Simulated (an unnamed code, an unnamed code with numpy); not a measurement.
## TiO2: Seebeck coefficient, 300 K against p-type doping, fitted and tested on a withheld row

System: TiO2, 4 Ti and 8 O in the cell, space group P4_2/mnm. Cell as run: a = 5.452, b = 5.452, c = 5.452 Å, angles 114.8, 106.9, 106.9°, 12 atoms. From the study “Carriers in TiO2”.

Method: DFT PBEsol, scalar-relativistic, plane waves, PAW; PAW set soft_1 (unnamed code). Settings shared by all rows: cutoff 600 eV. Semilocal functionals usually give gaps that are too small, and light masses that are too light along with them.

Boltzmann transport in rigid bands with a constant relaxation time, without phonon drag. Mean of the diagonal.

Computed values, one withheld:

```tsv
p-type doping (cm⁻³)	Seebeck coefficient, 300 K (μV/K)
1.000e17	806.7
1.000e18	608.3
3.000e18	513.7
1.000e19	410.2
3.000e19	316.3
1.000e20	?
3.000e20	131.7
1.000e21	62.2
```

Q: What Seebeck coefficient, 300 K should the row at p-type doping = 1.000e20 cm⁻³ hold? Fit a suitable law to the other rows.

**Law.** For a non-degenerate semiconductor the Seebeck coefficient moves by (k/e) ln 10 = 198 μV/K for each decade of carriers, a straight line in log10 n. Only rows with |S| over 200 μV/K (a picked bound, near the onset of degeneracy) and past any maximum of |S| are used. In symbols, S = c0 + c1 log10 n, with Seebeck coefficient, 300 K in μV/K.

**Fit.** Least squares on 5 rows: the means are 18.3908 for log10 n and 531.04 for the value; the sums about the means are Sxx = 3.64543 and Sxy = -721.942. So c1 = Sxy/Sxx = -198.04 and c0 = 531.04 − c1 × 18.3908 = 4173.16.

```tsv
p-type doping (cm⁻³)	log10 n	computed	fit	computed − fit
1.000e17	17	806.7	806.48	0.22
1.000e18	18	608.3	608.44	-0.14
3.000e18	18.477	513.7	513.97	-0.27
1.000e19	19	410.2	410.40	-0.20
3.000e19	19.477	316.3	315.93	0.37
```

The slope is -198 μV/K a decade, 100 % of the non-degenerate 198.

**Prediction.** At p-type doping = 1.000e20 cm⁻³, log10 n = 20, so the law predicts 212.36 μV/K. The computed value is 215.7 μV/K, 3.34 above the prediction (1.6 % of it). The row lies beyond the fitted rows, so this is an extrapolation. The miss is 13 times the rms residual of the fit, 0.25.

Measured cost of this study's runs, whether or not they are used above (unnamed code, PBEsol, TiO2, 12 atoms, cutoff 600 eV), all on 8 threads of Arm Neoverse V1, shared host:

| run | k-mesh | dense mesh | runs | wall time |
| --- | --- | --- | --- | --- |
| SCF | 4×4×4 | – | 1 | 2.2 s |
| cell relaxation | 4×4×4 | – | 1 | 9.2 s |
| cell relaxation | 6×6×6 | – | 2 | 28 to 29 s each |
| SCF, dense-mesh levels and bands, from a saved state | 6×6×6 | 8×8×8 | 1 | 15 s |
| SCF and states at listed k-points, from a saved state | 6×6×6 | – | 1 | 21 s |

Each time is that of one step. Some steps read the files of earlier runs, which need not all be listed here.

[Launcher and loader lines and one remark on files are left out of these logs.]

[Logs are printed without paths, hosts, clocks, repeated set-up lines and the standing remarks that a program may print on its own settings, such as how far it seeks lower states.]

[Hosts, paths, dates, database ids (printed as entryN), source tags and the programs' standing remarks are cut or masked in the printed files.]
